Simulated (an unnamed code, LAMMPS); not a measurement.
# Hybrid functionals on glassy 58ZnO-42GeO2 (mol %) (104 atoms)

Wanted: a ladder of functionals for glassy 58ZnO-42GeO2 (mol %) (104 atoms) at one geometry.

Calculated with the unnamed code; Kohn-Sham DFT, PBE, PAW (set soft_2), plane waves.

Most raw output is cut from this account.

### Step 1. Starting point

The cell holds 104 atoms: 25 Zn, 18 Ge and 61 O. Its edges and angles: a = 11.290 Å, b = 11.290 Å, c = 11.290 Å, α = 90.0°, β = 90.0°, γ = 90.0°. 104 atoms (25 Zn, 18 Ge, 61 O) placed at random at 4.35 g/cm³, melted at 4000 K for 10 ps at fixed volume with the Morse and Coulomb pair potential with partial charges (Pedone, Malavasi, Menziani, Cormack and Segre, J. Phys. Chem. B 110, 11780 (2006)). Quenched from 4000 K to 300 K at 200 K/ps and fixed volume, held 10 ps at zero pressure.

Before any run, some limits are plain. The quench rate of 200 K/ps is many orders above laboratory rates, so the cell is likely richer in defects and strain than a real sample. The starting topology of bonds comes from the classical model, and needn't be the one that DFT or experiment would give. The Brillouin zone is sampled at Γ only, in a cell whose shortest periodic width is 11 Å.

### Step 2. How the cell was made

A classical potential supplies the starting structure, since it reaches far longer times than DFT.

This step: classical MD, Morse and Coulomb pair potential with partial charges (Pedone, Malavasi, Menziani, Cormack and Segre, J. Phys. Chem. B 110, 11780 (2006)) (LAMMPS 22 Jul 2025 - Update 4).

The input, in.lmp:

```
# melt-quench of Zn25Ge18O61
units metal
atom_style charge
boundary p p p
region box block 0 11.4349 0 11.4349 0 11.4349
create_box 3 box
mass 1 65.3800   # Zn
mass 2 72.6300   # Ge
mass 3 15.9990   # O
create_atoms 1 random 25 816904 NULL overlap 1.5 maxtry 2000
create_atoms 2 random 18 816911 NULL overlap 1.5 maxtry 2000
create_atoms 3 random 61 816918 NULL overlap 1.5 maxtry 2000
pair_style hybrid/overlay pedone 5.5 coul/long 8.0
pair_coeff * * coul/long
pair_coeff 1 3 pedone 0.001221 3.150679 2.851850 1   # Zn-O
pair_coeff 2 3 pedone 0.158118 2.294230 2.261313 5   # Ge-O
pair_coeff 3 3 pedone 0.042395 1.379316 3.618701 22   # O-O
set type 1 charge 1.2
set type 2 charge 2.4
set type 3 charge -1.2
kspace_style pppm 1.0e-4
neigh_modify delay 0 every 1 check yes
thermo_style custom step time temp pe press density
thermo_modify norm yes
timestep 0.002
thermo 100
min_style cg
minimize 1e-4 1e-4 200 2000
reset_timestep 0
velocity all create 4000 816905 mom yes dist gaussian
fix lim all nve/limit 0.05
fix lan all langevin 4000 4000 0.2 816906 zero yes
thermo 500
run 1000 post no
# [... 7 lines left out ...]
fix md all nvt temp 4000 300 0.2
run 9250 post no
unfix md
thermo 1666
fix md all npt temp 300 300 0.2 iso 0 0 2
run 5000 post no
unfix md
write_dump all custom glass.dump id type xs ys zs modify sort id
```

On the command line:

```
$ lmp -in in.lmp -log none -nocite
```

### Step 3. Plane-wave single point

The first run fixes the reference, at a cutoff of 420 eV.

The input, input.yaml:

```yaml
crystal:
  lattice:
    - [11.28964, 0.0, 0.0]
    - [0.0, 11.28964, 0.0]
    - [0.0, 0.0, 11.28964]
  atoms:
    - { symbol: Zn, position: [0.29178, 0.85393, 0.19235] }
    - { symbol: Zn, position: [0.86857, 0.57188, 0.02981] }
    - { symbol: Zn, position: [0.26104, 0.41442, 0.6587] }
    - { symbol: Zn, position: [0.2599, 0.93822, 0.93066] }
    - { symbol: Zn, position: [0.00328, 0.48373, 0.73237] }
    - { symbol: Zn, position: [0.3941, 0.24612, 0.4779] }
    - { symbol: Zn, position: [0.70908, 0.92127, 0.77108] }
    - { symbol: Zn, position: [0.85218, 0.24497, 0.55486] }
    - { symbol: Zn, position: [0.71092, 0.35582, 0.70168] }
    - { symbol: Zn, position: [0.93081, 0.47133, 0.26146] }
    - { symbol: Zn, position: [0.00609, 0.96507, 0.13556] }
    - { symbol: Zn, position: [0.18418, 0.24309, 0.80335] }
    - { symbol: Zn, position: [0.12517, 0.13038, 0.61457] }
    - { symbol: Zn, position: [0.17105, 0.84957, 0.68968] }
    - { symbol: Zn, position: [0.92997, 0.17033, 0.35263] }
    - { symbol: Zn, position: [0.64472, 0.70511, 0.815] }
    - { symbol: Zn, position: [0.21934, 0.34238, 0.1937] }
    - { symbol: Zn, position: [0.40873, 0.70603, 0.36115] }
    - { symbol: Zn, position: [0.36452, 0.71221, 0.72395] }
    - { symbol: Zn, position: [0.89264, 0.82471, 0.90084] }
    - { symbol: Zn, position: [0.84268, 0.50629, 0.554] }
    - { symbol: Zn, position: [0.44972, 0.46566, 0.37323] }
    - { symbol: Zn, position: [0.58563, 0.80482, 0.54539] }
    - { symbol: Zn, position: [0.11244, 0.32559, 0.44879] }
    - { symbol: Zn, position: [0.16738, 0.16188, 0.02714] }
    - { symbol: Ge, position: [0.69399, 0.58, 0.33511] }
    - { symbol: Ge, position: [0.21193, 0.11462, 0.29077] }
    - { symbol: Ge, position: [0.51579, 0.51834, 0.64168] }
    - { symbol: Ge, position: [0.93392, 0.75754, 0.67927] }
    - { symbol: Ge, position: [0.53754, 0.42586, 0.92422] }
    - { symbol: Ge, position: [0.56972, 0.10727, 0.62947] }
    - { symbol: Ge, position: [0.8495, 0.88619, 0.43189] }
    - { symbol: Ge, position: [0.33536, 0.97008, 0.48809] }
    - { symbol: Ge, position: [0.03368, 0.72755, 0.25887] }
    - { symbol: Ge, position: [0.94538, 0.09662, 0.88408] }
    - { symbol: Ge, position: [0.74136, 0.77927, 0.11558] }
    - { symbol: Ge, position: [0.52045, 0.93395, 0.02205] }
    - { symbol: Ge, position: [0.18495, 0.6021, 0.4927] }
    - { symbol: Ge, position: [0.12582, 0.47336, 0.954] }
    - { symbol: Ge, position: [0.42995, 0.16463, 0.88582] }
    - { symbol: Ge, position: [0.77571, 0.29964, 0.04524] }
    - { symbol: Ge, position: [0.66503, 0.278, 0.30455] }
    - { symbol: Ge, position: [0.36573, 0.56514, 0.11027] }
    - { symbol: O, position: [0.61795, 0.87442, 0.12422] }
    - { symbol: O, position: [0.44523, 0.07894, 0.53241] }
    - { symbol: O, position: [0.71559, 0.81043, 0.44233] }
    - { symbol: O, position: [0.85521, 0.98473, 0.84315] }
    - { symbol: O, position: [0.72062, 0.67234, 0.21828] }
    - { symbol: O, position: [0.04835, 0.03464, 0.98418] }
    - { symbol: O, position: [0.14061, 0.46624, 0.54375] }
    - { symbol: O, position: [0.02766, 0.80583, 0.78628] }
    - { symbol: O, position: [0.85994, 0.20156, 0.96164] }
    - { symbol: O, position: [0.66858, 0.49348, 0.57695] }
    - { symbol: O, position: [0.06668, 0.07572, 0.2552] }
    - { symbol: O, position: [0.26621, 0.16976, 0.16033] }
    - { symbol: O, position: [0.61755, 0.96427, 0.63755] }
    - { symbol: O, position: [0.57969, 0.45924, 0.7806] }
    - { symbol: O, position: [0.36681, 0.69199, 0.19397] }
    - { symbol: O, position: [0.67308, 0.36728, 0.96401] }
    - { symbol: O, position: [0.49748, 0.15139, 0.7537] }
    - { symbol: O, position: [0.10902, 0.66436, 0.37721] }
    - { symbol: O, position: [0.30324, 0.84783, 0.79491] }
    - { symbol: O, position: [0.80341, 0.27838, 0.38536] }
    - { symbol: O, position: [0.83629, 0.02584, 0.39627] }
    - { symbol: O, position: [0.06682, 0.36098, 0.28431] }
    - { symbol: O, position: [0.92189, 0.85548, 0.56171] }
    - { symbol: O, position: [0.99283, 0.53449, 0.91126] }
    - { symbol: O, position: [0.95377, 0.61312, 0.63208] }
    - { symbol: O, position: [0.69312, 0.1995, 0.62895] }
    - { symbol: O, position: [0.40952, 0.84176, 0.46941] }
    - { symbol: O, position: [0.37438, 0.53822, 0.70873] }
    - { symbol: O, position: [0.74815, 0.68956, 0.9804] }
    - { symbol: O, position: [0.93036, 0.82164, 0.3196] }
    - { symbol: O, position: [0.13546, 0.33623, 0.0269] }
    - { symbol: O, position: [0.01612, 0.20296, 0.51728] }
    - { symbol: O, position: [0.21414, 0.97824, 0.57858] }
    - { symbol: O, position: [0.28688, 0.99154, 0.34143] }
    - { symbol: O, position: [0.70564, 0.23568, 0.16533] }
    [... 20 atom lines left out ...]
    - { symbol: O, position: [0.86344, 0.87112, 0.08843] }
    - { symbol: O, position: [0.87765, 0.38304, 0.66677] }
    - { symbol: O, position: [0.28327, 0.12678, 0.88916] }
    - { symbol: O, position: [0.45987, 0.39964, 0.54943] }
    - { symbol: O, position: [0.24914, 0.24409, 0.64207] }
    - { symbol: O, position: [0.23615, 0.54811, 0.02604] }
kpoints:
  mp_grid: { grid: [1, 1, 1] }
hamiltonian:
  xc: pbe
scf:
  occupations: { method: fermi_dirac, width: 0.05 }
output:
  forces: true
  stress: true
  populations: true
  dos:
    method: { smearing: { sigma: 0.08 } }
    de: 0.1
    projected: { site_lists: { Ge: [Ge], O: [O], Zn: [Zn] } }
  eigenvalues: true
  write_density: true
  write_potential: true
  volumetric_format: npy
```

On the command line:

```
$ dft run input.yaml --threads 4 --pin off --max-ram 8192MiB --backend cpu --events-out ev --progress --plain --runs-dir out
```

Elapsed: 27 s, on 4 threads of Intel Xeon 6975P-C (Granite Rapids), shared host; peak memory 2.5 GiB; 75 s of CPU time.

Read from the output:

| Item | Value |
| --- | --- |
| free energy | -194884.0677 eV |
| free energy per atom | -1873.8853 eV/atom |
| SCF cycles | 10 |
| pressure | 6.824 GPa |
| r.m.s. force component | 1.038 eV/Å |
| longest force | 4.2 eV/Å |
| Fermi energy | 5.819 eV |
| gap (highest filled to lowest empty level) | 0.8311 eV |
| spilling of the projection | 0.00699 |

The r.m.s. force component of 1.0 eV/Å and the pressure of 6.8 GPa set the scale for the differences below.

### Step 4. Functional HSE06

HSE06 mixes in a quarter of exact exchange at short range, which counters self-interaction, at a higher cost.

This step: Kohn-Sham DFT, HSE06, PAW (set soft_2), plane waves (unnamed code).

Changes to input.yaml since step 3:

```diff
@@ -10,3 +10,3 @@
 hamiltonian:
-  xc: pbe
+  xc: hse06
 scf:
@@ -22,4 +22 @@
   eigenvalues: true
-  write_density: true
-  write_potential: true
-  volumetric_format: npy
```

The job ended after 6.1 min (4 threads; peak memory 6.7 GiB).

The program notes that the exchange threshold is loose for the stress and the SCF threshold is loose for the stress.

Forces differ from the reference by 221 meV/Å r.m.s., 21 % of their size; the pressure by -5.1 GPa and the gap by +1.6 eV. It took 6.1 min and 23 cycles; the reference's time can't be set against it, since the two runs asked for unlike analyses.

Numbers from this run:

| Item | Value |
| --- | --- |
| free energy | -194892.0952 eV |
| free energy per atom | -1873.9625 eV/atom |
| SCF cycles | 23 |
| pressure | 1.678 GPa |
| r.m.s. force component | 0.9534 eV/Å |
| longest force | 4.422 eV/Å |
| Fermi energy | 5.467 eV |
| gap (highest filled to lowest empty level) | 2.436 eV |
| spilling of the projection | 0.006949 |

Length of the force by element and coordination:

```
element  coordination  atoms  mean length of the force (eV/Å)  spread  least  most
     Ge           all     18                             2.00   0.893  0.967  4.42
     Ge             4     17                             2.00   0.918  0.967  4.42
     Ge             5      1                             1.89       0   1.89  1.89
      O           all     61                             1.46   0.753  0.367  3.37
      O             2     17                             1.78   0.815  0.625  3.35
      O             3     38                             1.30   0.718  0.367  3.37
      O             4      6                             1.52   0.416  0.855  2.03
     Zn           all     25                             1.07   0.454  0.294  1.85
     Zn             3      1                             1.76       0   1.76  1.76
     Zn             4     24                             1.04   0.440  0.294  1.85
```

Löwdin charges by element and coordination (they lack the spilled electrons, 0.061 e an atom on average):

```
element  coordination  atoms  mean charge (e)  spread  least    most
     Ge           all     18             1.64  0.0527   1.51    1.72
     Ge             4     17             1.65  0.0428   1.56    1.72
     Ge             5      1             1.51       0   1.51    1.51
      O           all     61            -1.00   0.126  -1.30  -0.792
      O             2     17           -0.860  0.0712  -1.02  -0.792
      O             3     38            -1.04  0.0875  -1.30  -0.848
      O             4      6            -1.15   0.107  -1.30   -1.04
     Zn           all     25             1.51  0.0126   1.49    1.54
     Zn             3      1             1.50       0   1.50    1.50
     Zn             4     24             1.51  0.0127   1.49    1.54
```

Density of states as counts of states in windows of 1 eV (from the Fermi level), total and the larger projections:

```
from (eV)  to (eV)  total   O p   Zn d
      -10       -9   34.1  10.3   19.8
       -9       -8   98.6  20.2   73.2
       -8       -7  135.9  20.8  109.7
       -7       -6   49.0  22.6   19.6
       -6       -5   53.6  37.4    8.3
       -5       -4   65.1  53.3    5.8
       -4       -3   74.9  66.5    4.9
       -3       -2   59.2  53.3    3.7
       -2       -1   25.3  23.2    1.2
       -1        1    0.0   0.0    0.0
        1        2    2.0   0.1    0.0
        2        3    2.4   0.4    0.0
        3        4   11.4   2.0    0.0
        4        5   15.5   2.6    0.0
```

The curve was stored every 0.10 eV, coarse against its broadening of 0.08 eV, so these counts are rough.

Between -26 and -10 eV lie 142 more states.

The stored curve holds about 738 of the 918 electrons; the rest, give or take the few that broadening carries across the Fermi level, lie in deeper levels below its range.

The levels nearest the highest filled one (over half full), pooled over k-points and spins:

```
level less the highest filled one (eV)  occupation
                                -0.445           2
                                -0.383           2
                                -0.347           2
                                -0.265           2
                                -0.105           2
                                     0           2
                                  2.44           0
                                  3.83           0
                                  4.29           0
                                  4.56           0
                                  4.72           0
                                  4.92           0
```

### Step 5. Functional r2SCAN (500 eV)

The meta-GGA r2SCAN uses the kinetic energy density as well as the density and its gradient. Besides, the cutoff goes from 420 to 500 eV.

This step: Kohn-Sham DFT, r2SCAN, PAW (set soft_2), plane waves (unnamed code).

Changes to input.yaml since step 4:

```diff
@@ -10,3 +10,3 @@
 hamiltonian:
-  xc: hse06
+  xc: r2scan
 scf:
```

Run time: 46 s. Hardware: 4 threads; peak memory 4.9 GiB; 2.9 min of CPU time.

Forces differ from the reference by 153 meV/Å r.m.s., 15 % of their size; the pressure by -5.7 GPa and the gap by +0.44 eV. It took 46 s and 12 cycles; the reference's time can't be set against it, since the two runs asked for unlike analyses.

### Step 6. Functional LDA

LDA has no gradient correction and tends to overbind.

This step: Kohn-Sham DFT, LDA, PAW (set soft_2), plane waves (unnamed code).

Changes to input.yaml since step 5:

```diff
@@ -10,3 +10,3 @@
 hamiltonian:
-  xc: r2scan
+  xc: lda
 scf:
```

It took 22 s on 4 threads; peak memory 2.3 GiB; 78 s of CPU time.

Forces differ from the reference by 188 meV/Å r.m.s., 18 % of their size; the pressure by -9.5 GPa and the gap by -0.11 eV.

### Step 7. Functional PBEsol

PBEsol restores the gradient expansion of exchange for slowly varying densities and usually gives shorter bonds in solids than PBE.

This step: Kohn-Sham DFT, PBEsol, PAW (set soft_2), plane waves (unnamed code).

Changes to input.yaml since step 6:

```diff
@@ -10,3 +10,3 @@
 hamiltonian:
-  xc: lda
+  xc: pbesol
 scf:
```

It took 20 s on 4 threads; peak memory 2.5 GiB; 75 s of CPU time.

Forces differ from the reference by 87 meV/Å r.m.s., 8.4 % of their size; the pressure by -4.8 GPa and the gap by -0.057 eV.

### Step 8. Another setting: scf.mixing.algorithm = "msr1" and scf.mixing.beta = 0.1

Changed here: scf.mixing.algorithm = "msr1" and scf.mixing.beta = 0.1.

This step: Kohn-Sham DFT, PBE, PAW (set soft_2), plane waves (unnamed code).

The input, input.yaml:

```yaml
crystal:
  lattice:
    - [11.28964, 0.0, 0.0]
    - [0.0, 11.28964, 0.0]
    - [0.0, 0.0, 11.28964]
  atoms:
    [... the 104 atom lines of step 3 ...]
kpoints:
  mp_grid: { grid: [1, 1, 1], shift: [0.0, 0.0, 0.0] }
hamiltonian:
  xc: pbe
scf:
  occupations: { method: fermi_dirac, width: 0.05 }
  mixing: { algorithm: msr1, beta: 0.1 }
output:
  forces: true
  stress: true
  populations: intrinsic
  dos:
    method: { smearing: { sigma: 0.1 } }
    de: 0.1
    projected: { site_lists: { Ge: [Ge], O: [O], Zn: [Zn] } }
  eigenvalues: true
```

The job ended after 18 s (4 threads; peak memory 2.5 GiB).

Forces differ from the reference by 0.01 meV/Å r.m.s., 0.001 % of their size.

### Step 9. Cost against change

Each row is set against the plane-wave reference (Kohn-Sham DFT, PBE, PAW (set soft_2), plane waves; r.m.s. force component 1.04 eV/Å). Energies are set beside the reference only for runs with its functional, potentials and electron count. Times are for 4 threads of Intel Xeon 6975P-C (Granite Rapids), shared host. The reference's time includes grids, which some other runs skip.

```
                                                    run  Δ force, r.m.s. (meV/Å)  share of r.m.s. force (%)  Δ energy (meV/atom)  Δ pressure (GPa)  Δ gap (eV)  cycles     time  host memory (GiB)
                                              reference                        -                          -                    -                 -           -      10     27 s                2.5
                                       functional HSE06                      221                       21.3                    -             -5.15        1.60      23  6.1 min                6.7
                             functional r2SCAN (500 eV)                      153                       14.7                    -             -5.75       0.439      12     46 s                4.9
                                         functional LDA                      188                       18.1                    -             -9.47      -0.106      11     22 s                2.3
                                      functional PBEsol                     87.0                       8.39                    -             -4.75     -0.0565      11     20 s                2.5
scf.mixing.algorithm = "msr1" and scf.mixing.beta = 0.1                     0.01                      0.001                    0                 0           0      11     18 s                2.5
```

(Continued in part 2 of 2.)

[Logs are printed without paths, hosts, clocks, repeated set-up lines and the standing remarks that a program may print on its own settings, such as how far it seeks lower states.]

[Hosts, paths, dates, database ids (printed as entryN), source tags and the programs' standing remarks are cut or masked in the printed files.]
